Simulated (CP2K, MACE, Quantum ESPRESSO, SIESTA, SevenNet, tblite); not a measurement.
# Bulk modulus two ways: I4/m (COD entry) Ti5Te4, size series (36 atoms), MACE MP-0b2 small

The cell holds 36 atoms (20 Ti and 16 Te). Recipe: I4/m (COD entry) Ti5Te4 (cell 10.16, 10.16, 3.772, 90, 90, 90), 1 x 1 x 2 conventional cells; every coordinate displaced by a Gaussian of 0.05 Å. Then the atoms were relaxed with SevenNet 0 in the fixed cell.

Calculated with MACE MP-0b2 small: MACE MP-0b2 small, trained on PBE(+U) plane-wave data, no dispersion term. The cell is scaled evenly by ±3 % in volume, and SevenNet 0 relaxes the atoms at each volume before the single point.

| volume (Å³/atom) | energy less the middle row's (meV/atom) | pressure (GPa) |
| --- | --- | --- |
| 20.999 | 4.719 | 1.890 |
| 21.649 | 0.000 | 0.501 |
| 22.298 | 0.899 | -0.798 |

Task: Find the bulk modulus at the middle volume from the pressures and from the energies, and check the printed pressure against the slope of the energy (1 meV/Å³ = 0.16022 GPa).

Worked:

The step is h = 0.6495 Å³. From pressures: B = −V dP/dV = 21.649 × (1.890 − (-0.798)) / (2 × 0.6495) = 44.8 GPa.

From energies: B = V d²E/dV² = 21.649 × (4.719 + (0.899)) / 0.6495² = 288.3 meV/Å³ = 46.2 GPa.

Slope: P = −dE/dV = −(0.899 − (4.719)) / (2 × 0.6495) = 2.94 meV/Å³ = 0.47 GPa, against 0.50 GPa printed.

The two moduli agree within 3 %.

A central difference over ±3 % overstates P by about B(1 + B′)(0.03)²/6, some 0.03 GPa for B′ = 4. The atoms follow SevenNet 0, so this level's forces do work along the path, which enters the energies but not the printed pressures.

Limits: three points, a static cell at zero temperature, the cell shape held; the modulus is that at 0.5 GPa, not at zero pressure.

Wall times in the study that this comes from, which may hold more runs than are used here (Ti5Te4, 36 atoms), on shared hosts:

| program | run | hardware | runs | wall time |
| --- | --- | --- | --- | --- |
| MACE | single point | 1 thread of AMD EPYC 9R14 (Zen 4) | 3 | 8.8 to 9.2 s each |

[Hosts, paths, dates, database ids (printed as entryN), source tags and the programs' standing remarks are cut or masked in the printed files.]

[This study's Quantum ESPRESSO runs used version 7.5.]
